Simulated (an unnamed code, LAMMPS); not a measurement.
## Molecular dynamics of glassy 63SiO2-22Al2O3-15ZnO (mol %) (89 atoms)

Aim: follow glassy 63SiO2-22Al2O3-15ZnO (mol %) (89 atoms) for a short time with forces from DFT, then look at structure and electrons in the last frame.

Method: Kohn-Sham DFT, PBE, PAW (set soft_2), plane waves, in the unnamed code.

Report form: the programs' logs are mostly left out.

## Step 1: Set-up

The cell holds 89 atoms: 17 Si, 12 Al, 4 Zn and 56 O. Cell: a = 10.358 Å, b = 10.358 Å, c = 10.358 Å, α = 90.0°, β = 90.0°, γ = 90.0°. 89 atoms (17 Si, 12 Al, 4 Zn, 56 O) placed at random at 2.7 g/cm³, melted at 4000 K for 10 ps at fixed volume with the Morse and Coulomb pair potential with partial charges (Pedone, Malavasi, Menziani, Cormack and Segre, J. Phys. Chem. B 110, 11780 (2006)). Quenched from 4000 K to 300 K at 20 K/ps and fixed volume, held 10 ps at zero pressure, then minimised at fixed cell.

Before any run, some limits are plain. The quench rate of 20 K/ps far exceeds what a furnace or splat quench reaches, so expect more defects and frozen-in strain than in a real sample. The starting topology of bonds comes from the classical model. Sampling is at Γ alone, for a cell whose shortest periodic width is 10 Å.

## Step 2: The classical run that made the cell

A classical potential supplies the starting structure, since it reaches far longer times than DFT.

This step: classical MD, Morse and Coulomb pair potential with partial charges (Pedone, Malavasi, Menziani, Cormack and Segre, J. Phys. Chem. B 110, 11780 (2006)) (LAMMPS 22 Jul 2025 - Update 4).

in.lmp reads:

```
# melt-quench of Si17Al12Zn4O56
units metal
atom_style charge
boundary p p p
region box block 0 10.6376 0 10.6376 0 10.6376
create_box 4 box
mass 1 28.0850   # Si
mass 2 26.9815   # Al
mass 3 65.3800   # Zn
mass 4 15.9990   # O
create_atoms 1 random 17 579181 NULL overlap 1.5 maxtry 2000
create_atoms 2 random 12 579188 NULL overlap 1.5 maxtry 2000
create_atoms 3 random 4 579195 NULL overlap 1.5 maxtry 2000
create_atoms 4 random 56 579202 NULL overlap 1.5 maxtry 2000
pair_style hybrid/overlay pedone 5.5 coul/long 8.0
pair_coeff * * coul/long
pair_coeff 1 4 pedone 0.340554 2.006700 2.100000 1   # Si-O
pair_coeff 2 4 pedone 0.361581 1.900442 2.164818 0.9   # Al-O
pair_coeff 3 4 pedone 0.001221 3.150679 2.851850 1   # Zn-O
pair_coeff 4 4 pedone 0.042395 1.379316 3.618701 22   # O-O
set type 1 charge 2.4
set type 2 charge 1.8
set type 3 charge 1.2
set type 4 charge -1.2
kspace_style pppm 1.0e-4
neigh_modify delay 0 every 1 check yes
thermo_style custom step time temp pe press density
thermo_modify norm yes
timestep 0.002
thermo 100
min_style cg
minimize 1e-4 1e-4 200 2000
reset_timestep 0
velocity all create 4000 579182 mom yes dist gaussian
# [... 14 lines left out ...]
thermo 1666
fix md all npt temp 300 300 0.2 iso 0 0 2
run 5000 post no
unfix md
thermo 100
min_style cg
minimize 0 1e-3 2000 20000
write_dump all custom glass.dump id type xs ys zs modify sort id
```

Run with:

```bash
lmp -in in.lmp -log none -nocite
```

Hardware: 1 thread of Arm Neoverse V2, shared host.

## Step 3: Single point at the start

The forces at the start show how far the geometry lies from a minimum of this functional.

input.yaml reads:

```yaml
crystal:
  lattice:
    - [10.35762, 0.0, 0.0]
    - [0.0, 10.35762, 0.0]
    - [0.0, 0.0, 10.35762]
  atoms:
    - { symbol: Si, position: [0.09202, 0.79256, 0.88016] }
    - { symbol: Si, position: [0.93826, 0.43476, 0.87249] }
    - { symbol: Si, position: [0.38687, 0.87363, 0.40359] }
    - { symbol: Si, position: [0.87759, 0.63336, 0.38538] }
    - { symbol: Si, position: [0.82885, 0.76808, 0.9791] }
    - { symbol: Si, position: [0.37844, 0.1729, 0.3141] }
    - { symbol: Si, position: [0.28475, 0.87445, 0.66746] }
    - { symbol: Si, position: [0.75013, 0.00151, 0.16585] }
[... 77 atom lines left out ...]
    - { symbol: O, position: [0.95589, 0.5329, 0.2959] }
    - { symbol: O, position: [0.83034, 0.20146, 0.61756] }
    - { symbol: O, position: [0.77664, 0.4422, 0.89277] }
    - { symbol: O, position: [0.16289, 0.86094, 0.75996] }
kpoints:
  mp_grid: { grid: [1, 1, 1] }
hamiltonian:
  xc: pbe
scf:
  occupations: { method: fixed }
output:
  forces: true
  stress: true
```

Run with:

```bash
dft run input.yaml --threads 4 --pin off --max-ram 8192MiB --backend cpu --events-out ev --progress --plain --runs-dir out
```

The job ended after 7.7 s (4 threads of Arm Neoverse V2, shared host; peak memory 1.3 GiB).

Read from the output:

- free energy: -62399.2259 eV
- free energy per atom: -701.1149 eV/atom
- SCF cycles: 10
- pressure: 7.719 GPa
- r.m.s. force component: 0.7704 eV/Å
- longest force: 3.245 eV/Å
- Fermi energy: 4.226 eV

The r.m.s. force component of 0.77 eV/Å and the pressure of 7.7 GPa set the starting point.

Length of the force by element:

```csv
element,coordination,atoms,mean length of the force (eV/Å),spread,least,most
Al,all,12,1.00,0.269,0.473,1.32
O,all,56,1.09,0.517,0.143,3.06
Si,all,17,1.77,0.657,0.783,3.24
Zn,all,4,0.708,0.410,0.337,1.40
```

## Step 4: Dynamics at 300 K

A Langevin thermostat couples each atom to a heat bath, at the price of damped dynamics. The time step is 1.0 fs.

input.yaml, as its differences from that of step 3:

```diff
@@ -16 +16,8 @@
   stress: true
+md:
+  timestep: 1.0
+  n_steps: 364
+  ensemble: nvt_langevin
+  temperature: 300
+  initial_velocities: maxwell_boltzmann
+  seed: 9935
```

Run time: 34 min. Hardware: 4 threads; peak memory 1.4 GiB; 2.2 h of CPU time.

The program notes that the SCF threshold is loose for the stress and it switched symmetry off.

Rows from the run:

```csv
time (fs),T (K),potential (meV/atom)
0.0,297,0.0
24.0,281,-0.8
49.0,293,2.0
73.0,266,-1.6
97.0,307,-3.0
121.0,308,-3.6
146.0,318,-6.0
170.0,280,2.4
194.0,297,-5.3
218.0,285,-1.6
243.0,298,-5.1
267.0,267,0.8
291.0,328,1.1
315.0,331,1.8
340.0,305,1.6
364.0,296,2.8
```

Mean square displacement from the first frame to the last: Si 0.022 Å², Al 0.034 Å², Zn 0.20 Å², O 0.054 Å².

The mean square displacement by time lag:

```csv
time lag (fs),Al (Å²),O (Å²),Si (Å²),Zn (Å²)
1.0,2.8e-5,4.5e-5,2.7e-5,1.1e-5
8.0,0.00168,0.00265,0.00155,7.1e-4
16.0,0.00576,0.00861,0.00485,0.00272
31.0,0.0141,0.0203,0.00992,0.00918
38.0,0.0171,0.0255,0.0117,0.0130
46.0,0.0198,0.0309,0.0136,0.0178
53.0,0.0218,0.0346,0.0151,0.0223
61.0,0.0236,0.0378,0.0164,0.0276
76.0,0.0252,0.0414,0.0181,0.0382
83.0,0.0252,0.0423,0.0184,0.0432
91.0,0.0252,0.0432,0.0188,0.0489
99.0,0.0255,0.0444,0.0196,0.0544
106.0,0.0260,0.0456,0.0203,0.0592
121.0,0.0266,0.0478,0.0213,0.0692
129.0,0.0267,0.0490,0.0218,0.0742
136.0,0.0267,0.0501,0.0225,0.0782
144.0,0.0265,0.0512,0.0232,0.0822
151.0,0.0265,0.0517,0.0237,0.0850
166.0,0.0266,0.0514,0.0236,0.0887
174.0,0.0262,0.0506,0.0233,0.0898
182.0,0.0255,0.0496,0.0229,0.0906
```

Over the second half of 364 fs the temperature averages 303 K with swings of 21 K r.m.s. From first frame to last Zn has the largest mean square displacement, 0.20 Å² at the end; the farthest move is 0.82 Å. The count of bonds goes from 131 in the first frame to 132 in the last, by one set of cutoffs: 2 pairs passed out of them and 3 came within. The run spans 0.36 ps, too short for its means to be equilibrium values.

## Step 5: Distances and neighbours late in the run

The g(r) is a mean over the second half; what follows it is taken at the last frame.

Bonds before and after, by the cutoffs listed below:

```csv
pair,bonds before,bonds after,mean before (Å),mean after (Å),spread before (Å),spread after (Å)
O-Si,68,68,1.616,1.635,0.041,0.040
O-Al,48,49,1.761,1.796,0.068,0.086
O-Zn,15,15,2.005,2.021,0.118,0.134
```

Density 2.93 g/cm³, 12.48 Å³ an atom.

Mean of 14 frames. g(r), total and by pair (bins of 0.2 Å):

```csv
r (Å),total,O-O,O-Si,O-Al,O-Zn,Si-Si,Si-Al
1.50,0.57,0.00,2.38,0.04,0.00,0.00,0.00
1.70,3.31,0.00,9.46,6.10,0.09,0.00,0.00
1.90,0.93,0.00,0.00,3.79,5.14,0.00,0.00
2.10,0.12,0.00,0.00,0.07,1.84,0.00,0.00
2.30,0.03,0.03,0.00,0.04,0.22,0.00,0.00
2.50,0.63,1.54,0.00,0.05,0.25,0.00,0.00
2.70,1.41,3.25,0.03,0.20,0.30,0.14,0.22
2.90,1.25,2.07,0.23,0.50,0.61,2.19,1.52
3.10,1.18,1.29,0.46,0.51,0.78,3.58,2.09
3.30,1.01,0.77,0.91,0.89,1.09,1.26,1.96
3.50,0.89,0.59,1.31,1.42,0.77,0.00,0.36
3.70,0.90,0.61,1.25,1.31,1.03,0.36,0.97
3.90,0.97,0.56,1.65,1.00,1.30,0.70,1.27
4.10,1.15,0.62,1.79,1.42,1.67,0.84,1.35
4.30,1.14,0.67,1.51,1.76,1.61,0.96,0.95
4.50,1.00,0.93,0.89,1.38,1.33,1.25,0.71
4.70,1.06,1.38,0.65,0.93,0.73,1.54,1.16
4.90,0.99,1.29,0.73,0.64,0.64,0.86,1.45
5.10,0.96,1.38,0.57,0.73,0.56,0.76,1.11
```

Bonds by pair of elements; cutoffs follow the first minimum of g(r), held within bounds set by covalent radii, and pairs that aren't listed don't count as bonded:

```csv
pair A-B,cutoff (Å),bonds,mean length (Å),spread (Å),shortest (Å),B about A,A about B
O-Si,2.12,68,1.64,0.04,1.56,1.21,4
O-Al,2.23,49,1.80,0.086,1.58,0.875,4.08
O-Zn,2.38,15,2.02,0.134,1.87,0.268,3.75
```

How many atoms have how many bonded neighbours:

```csv
element,mean,2,3,4,5
Al,4.08,0,0,11,1
O,2.36,36,20,0,0
Si,4,0,0,17,0
Zn,3.75,0,2,1,1
```

Bond angles (no mean is given where the spread exceeds 20°):

```csv
angle,count,mean (°),spread (°)
O-Si-O,102,109,6.8
O-Al-O,76,109,15.2
Al-O-Si,26,131,13.8
O-Zn-O,22,-,-
Si-O-Si,22,142,14.2
```

Oxygen atoms by the number of network formers (Si, P, Ge, B, Al, As, Ga) bound to them:

```csv
network formers bound to O,O atoms,per cent
0,0,0
1,3,5.4
2,45,80.4
3,8,14.3
```

Network units: each former by its oxygen neighbours and how many of them bridge to another former:

```csv
former,O neighbours,bridging O,atoms
Si,4,3,2
Si,4,4,15
Al,4,4,11
Al,5,4,1
```

Bond length by coordination (bonds to H left out):

```csv
element,coordination,atoms,mean bond length (Å)
Al,4,11,1.79
Al,5,1,1.86
O,2,36,1.66
O,3,20,1.83
Zn,3,2,1.98
Zn,4,1,2.03
Zn,5,1,2.06
```

Rings of the network by King's shortest-path rule, up to 12 atoms, one path for each pair of neighbours; H, halogens, alkali and alkaline-earth atoms are left out, and the last column divides by all other atoms, bonded or not:

```csv
ring size (atoms),rings,per network atom
4,6,0.067
6,11,0.124
8,20,0.225
10,28,0.315
12,21,0.236
```

First main peaks of g(r), for some of the pairs, lie near 2.7 Å (O-O), 1.6 Å (O-Si), 1.8 Å (O-Al), 1.9 Å (O-Zn), 3.1 Å (Si-Si) and 3.1 Å (Si-Al). With the cutoffs above, 92 % of Al atoms have 4, 64 % of O atoms have 2, all Si atoms have 4 and 50 % of Zn atoms have 3 bonded neighbours. The O-Si-O angle averages 109° with a spread of 7°. Counting bonds to Si and Al alone, not to Zn, 80 % of the oxygens join two of these atoms and 5 % one; 14 % join three. The commonest Si unit has 4 oxygens, 4 of them shared with other formers (15 of 17 atoms). Rings of 10 atoms are the most common (33 % of those counted); sizes run from 4 to 12, where the search stops.

## Step 6: Single point at the last frame

The last frame is solved once more, with the analyses that the dynamics left out.

input.yaml reads:

```yaml
crystal:
  lattice:
    - [10.35762, 0.0, 0.0]
    - [0.0, 10.35762, 0.0]
    - [0.0, 0.0, 10.35762]
  atoms:
    - { symbol: Si, position: [0.0981, 0.78386, 0.88889] }
    - { symbol: Si, position: [0.92821, 0.43359, 0.87767] }
    - { symbol: Si, position: [0.37691, 0.8748, 0.41108] }
    - { symbol: Si, position: [0.8683, 0.61758, 0.38845] }
    - { symbol: Si, position: [0.83729, 0.77302, 0.9699] }
    - { symbol: Si, position: [0.38019, 0.17584, 0.31348] }
    - { symbol: Si, position: [0.29575, 0.87015, 0.68078] }
    - { symbol: Si, position: [0.75843, 0.00167, 0.15153] }
[... 77 atom lines left out ...]
    - { symbol: O, position: [0.94098, 0.52815, 0.28662] }
    - { symbol: O, position: [0.82171, 0.19605, 0.60796] }
    - { symbol: O, position: [0.76877, 0.45756, 0.88684] }
    - { symbol: O, position: [0.1702, 0.86274, 0.76726] }
kpoints:
  mp_grid: { grid: [1, 1, 1] }
hamiltonian:
  xc: pbe
scf:
  occupations: { method: fixed }
output:
  forces: true
  stress: true
  populations: true
  dos:
    method: { smearing: { sigma: 0.1 } }
    de: 0.1
    projected: { site_lists: { Al: [Al], O: [O], Si: [Si], Zn: [Zn] } }
  eigenvalues: true
  write_density: true
  write_potential: true
  volumetric_format: npy
  elf: true
```

It took 13 s on 4 threads; peak memory 1.4 GiB; 50 s of CPU time.

The program notes that the exchange-correlation potential is rough where the density is thin.

Numbers from this run:

| Property | Result |
| --- | --- |
| free energy | -62398.9792 eV |
| free energy per atom | -701.1121 eV/atom |
| SCF cycles | 10 |
| pressure | 3.568 GPa |
| r.m.s. force component | 0.8636 eV/Å |
| longest force | 4.249 eV/Å |
| Fermi energy | 4.011 eV |
| gap (highest filled to lowest empty level) | 3.272 eV |
| spilling of the projection | 0.01125 |

Neighbours are counted within 2.12 Å (O-Si), 2.23 Å (O-Al), 2.38 Å (O-Zn), the cutoffs taken from the dynamics.

Length of the force by element and coordination:

```csv
element,coordination,atoms,mean length of the force (eV/Å),spread,least,most
Al,all,12,1.38,0.974,0.355,4.25
Al,4,11,1.37,1.02,0.355,4.25
Al,5,1,1.56,0,1.56,1.56
O,all,56,1.21,0.595,0.384,3.31
O,2,36,1.27,0.644,0.384,3.31
O,3,20,1.10,0.474,0.401,1.99
Si,all,17,1.78,0.548,0.677,2.57
Zn,all,4,0.909,0.422,0.449,1.60
Zn,3,2,0.613,0.164,0.449,0.777
Zn,4,1,1.60,0,1.60,1.60
Zn,5,1,0.815,0,0.815,0.815
```

Löwdin charges by element and coordination (they lack the spilled electrons, 0.062 e an atom on average):

```csv
element,coordination,atoms,mean charge (e),spread,least,most
Al,all,12,1.35,0.0372,1.24,1.39
Al,4,11,1.36,0.0204,1.32,1.39
Al,5,1,1.24,0,1.24,1.24
O,all,56,-0.827,0.0567,-1.02,-0.730
O,2,36,-0.809,0.0452,-0.902,-0.730
O,3,20,-0.861,0.0594,-1.02,-0.776
Si,all,17,1.74,0.0331,1.68,1.79
Zn,all,4,1.51,0.0196,1.49,1.54
Zn,3,2,1.51,0.0155,1.49,1.52
Zn,4,1,1.50,0,1.50,1.50
Zn,5,1,1.54,0,1.54,1.54
```

States in the cell by windows of 1 eV, zero at the Fermi level; the larger projections on atomic orbitals stand beside the total:

```csv
from (eV),to (eV),total,O p,Zn d,Si p
-10,-9,5.9,3.9,0.0,0.2
-9,-8,11.7,8.0,0.1,0.8
-8,-7,15.0,10.3,0.7,1.4
-7,-6,31.3,20.2,4.9,3.3
-6,-5,49.4,25.4,17.1,3.1
-5,-4,51.6,33.3,10.5,2.6
-4,-3,53.6,43.8,3.3,1.8
-3,-2,61.0,54.9,1.5,1.2
-2,-1,58.3,54.1,1.0,0.7
-1,0,35.5,33.1,0.7,0.3
0,1,2.2,2.1,0.0,0.0
1,3,0.0,0.0,0.0,0.0
3,4,2.1,0.1,0.0,0.0
4,5,3.9,0.7,0.0,0.2
```

With fixed occupations the program's Fermi level is the highest filled level; weight inside the gap is the broadening of levels at its edges.

Between -21 and -10 eV lie 112 more states.

The levels nearest the highest filled one (over half full), pooled over k-points and spins:

```csv
level less the highest filled one (eV),occupation
-0.370,2
-0.349,2
-0.199,2
-0.174,2
-0.014,2
0,2
3.27,0
4.12,0
4.81,0
5.23,0
5.55,0
5.71,0
```

ELF in the ab plane at fractional z = 0.403, with atoms of Si and Al and Zn and O within 0.2 Å of it. It is the smooth field of the valence electrons, not physical close to the nuclei.

Values, 13 rows by 16 columns, each cell a mean:
```
0.24 0.11 0.13 0.12 0.13 0.43 0.60 0.28 0.23 0.17 0.05 0.37 0.33 0.16 0.06 0.33
0.12 0.04 0.04 0.05 0.16 0.14 0.17 0.61 0.75 0.66 0.15 0.19 0.16 0.10 0.20 0.32
0.59 0.07 0.01 0.12 0.45 0.64 0.29 0.54 0.77 0.59 0.11 0.02 0.05 0.44 0.77 0.76
0.55 0.07 0.09 0.19 0.59 0.61 0.22 0.09 0.23 0.09 0.19 0.43 0.24 0.43 0.76 0.75
0.10 0.20 0.37 0.06 0.15 0.14 0.03 0.01 0.01 0.10 0.68 0.83 0.72 0.21 0.30 0.35
0.08 0.18 0.27 0.11 0.11 0.07 0.19 0.10 0.12 0.07 0.42 0.75 0.62 0.18 0.17 0.25
0.06 0.07 0.21 0.46 0.39 0.08 0.23 0.18 0.27 0.18 0.10 0.10 0.09 0.09 0.16 0.15
0.33 0.30 0.19 0.57 0.45 0.07 0.16 0.21 0.12 0.33 0.49 0.24 0.02 0.02 0.02 0.08
0.59 0.53 0.06 0.19 0.11 0.08 0.60 0.77 0.64 0.20 0.28 0.15 0.36 0.53 0.19 0.16
0.16 0.14 0.38 0.78 0.63 0.21 0.69 0.61 0.75 0.18 0.09 0.27 0.81 0.83 0.59 0.08
0.08 0.06 0.44 0.79 0.77 0.36 0.35 0.48 0.22 0.38 0.51 0.20 0.54 0.66 0.35 0.08
0.53 0.16 0.12 0.22 0.23 0.29 0.47 0.15 0.31 0.78 0.71 0.28 0.06 0.06 0.13 0.51
0.63 0.16 0.01 0.05 0.15 0.65 0.81 0.41 0.13 0.52 0.39 0.16 0.13 0.08 0.36 0.77
```
Columns run along a (10.4 Å), rows up along b (10.4 Å). Atoms in or near the plane, at fractional coordinates: Si at (0.38, 0.87), Si at (0.87, 0.62), Al at (0.90, 0.91), Zn at (0.17, 0.03), O at (0.93, 0.76), O at (0.46, 0.28).

Valence density in the ab plane at fractional z = 0.403, with atoms of Si and Al and Zn and O within 0.2 Å of it. It is the smooth field of the valence electrons, not physical close to the nuclei.

Ten steps, logarithmic in the rise over the least value, from '0' (0 e/Å³) to '9' (21 e/Å³), each cell a mean:
```
11124421123331000000111110011
00001111112221111100111110000
00000001110012332110111100011
10000001121123443210000012232
20000001232212332100000013564
31000001232111111000000014676
20000001221000000000111123565
10000001110000000002332212332
00011100000000000013554211111
00011100000000000013454210111
00001111000011000001222111111
00001111100111111000000001110
00001122100111111110000000000
01111121100011011211000000000
11110111000012211111000000000
12210000000134431111000110000
11111111001357642000012332100
00001233211367641000013453100
00001455321234421000113443100
00001355321112111111111221000
10011233211110012332100000000
21124532112211012332100000012
32259962123331001221100000123
32259962124432001111111000123
```
Columns run along a (10.4 Å), rows up along b (10.4 Å). Atoms in or near the plane, at fractional coordinates: Si at (0.38, 0.87), Si at (0.87, 0.62), Al at (0.90, 0.91), Zn at (0.17, 0.03), O at (0.93, 0.76), O at (0.46, 0.28).

Mean Löwdin charges: Al +1.35, O -0.83, Si +1.74, Zn +1.51 e (they miss 1.1 % of the electrons, so they add up to more than the cell's charge).

A closer look about Al29, which has 5 bonded neighbours where the commonest count for Al is 4: 17 atoms, nearest first, numbered in the order of the input, with positions taken from that point.

```csv
atom,x,y,z,distance (Å),bonds,Löwdin charge (e),Fx,Fy,Fz (eV/Å)
Al29,0.00,0.00,0.00,0.00,5,1.24,-1.47,-0.51,-0.05
O38,1.38,0.61,-0.78,1.70,2,-0.90,0.50,0.34,-0.54
O43,-0.95,1.23,0.84,1.77,3,-1.02,0.04,0.63,-0.72
O78,-0.63,-1.68,0.23,1.81,3,-0.85,0.29,0.62,-0.05
O73,-1.10,0.38,-1.58,1.96,3,-0.88,0.87,0.16,0.48
O79,1.22,-0.65,1.53,2.06,3,-0.78,-0.56,-0.21,0.47
Zn33,-1.28,2.28,-0.92,2.77,4,1.50,-0.14,-1.09,1.16
Al24,0.09,-2.14,1.86,2.84,4,1.35,0.10,0.24,0.24
Al22,2.72,-0.26,-1.20,2.98,4,1.36,1.00,-1.00,-0.57
Si3,1.89,0.52,2.44,3.13,4,1.71,1.61,-0.88,-0.39
Si1,-1.00,-0.42,-2.97,3.16,4,1.74,1.70,0.36,-1.18
Zn31,-0.29,2.17,2.36,3.22,5,1.54,-0.73,-0.36,0.02
Al20,-2.09,-2.49,-0.40,3.28,4,1.35,0.64,0.71,-0.10
O46,1.94,2.01,1.75,3.29,3,-0.79,0.41,0.53,-0.33
O41,-0.04,-1.77,-2.92,3.41,2,-0.78,-0.63,0.68,0.80
O59,-2.69,-0.67,2.18,3.53,2,-0.83,0.19,-0.52,0.00
O39,-3.24,-1.23,-0.78,3.55,2,-0.82,0.35,-1.28,0.01
```

The column of bonds counts only the pairs O-Si within 2.12 Å, O-Al within 2.23 Å, O-Zn within 2.38 Å; other neighbours, such as metal atoms beside each other in a compound, aren't counted, and periodic images can show an atom twice.

## Step 7: Results

| Quantity | Value |
| --- | --- |
| mean temperature, second half | 302.9 K |
| temperature swing, second half | 21.27 K |
| mean pressure, second half | 3.931 GPa |
| free energy per atom | -701.1121 eV/atom |
| pressure | 3.568 GPa |
| r.m.s. force component | 0.8636 eV/Å |
| gap (highest filled to lowest empty level) | 3.272 eV |
| wall time of the 3 DFT runs | 34 min |

What this shows: Over the second half of 364 fs the temperature averages 303 K with swings of 21 K r.m.s. The count of bonds goes from 131 in the first frame to 132 in the last, by one set of cutoffs: 2 pairs passed out of them and 3 came within. The run spans 0.36 ps, too short for its means to be equilibrium values. With the cutoffs above, 92 % of Al atoms have 4, 64 % of O atoms have 2, all Si atoms have 4 and 50 % of Zn atoms have 3 bonded neighbours. Counting bonds to Si and Al alone, not to Zn, 80 % of the oxygens join two of these atoms and 5 % one; 14 % join three. Filled and empty levels are parted by 3.27 eV (at Γ alone); a semilocal functional tends to put such gaps too low. In a disordered cell it changes from sample to sample, and tail or defect levels can set it.

What to keep in mind: The network of bonds at the start is that of the classical potential that made the cell; in DFT 2 of its 131 bonded pairs passed out of the cutoffs and 3 came within them. The stress is far from hydrostatic: its diagonal is 5.6, 3.9, 1.2 GPa, compression counted positive. The pressure of 3.6 GPa is that of one thermal frame at a volume set beforehand, without the kinetic term.

[Logs are printed without paths, hosts, clocks, repeated set-up lines and the standing remarks that a program may print on its own settings, such as how far it seeks lower states.]

[Hosts, paths, dates, database ids (printed as entryN), source tags and the programs' standing remarks are cut or masked in the printed files.]
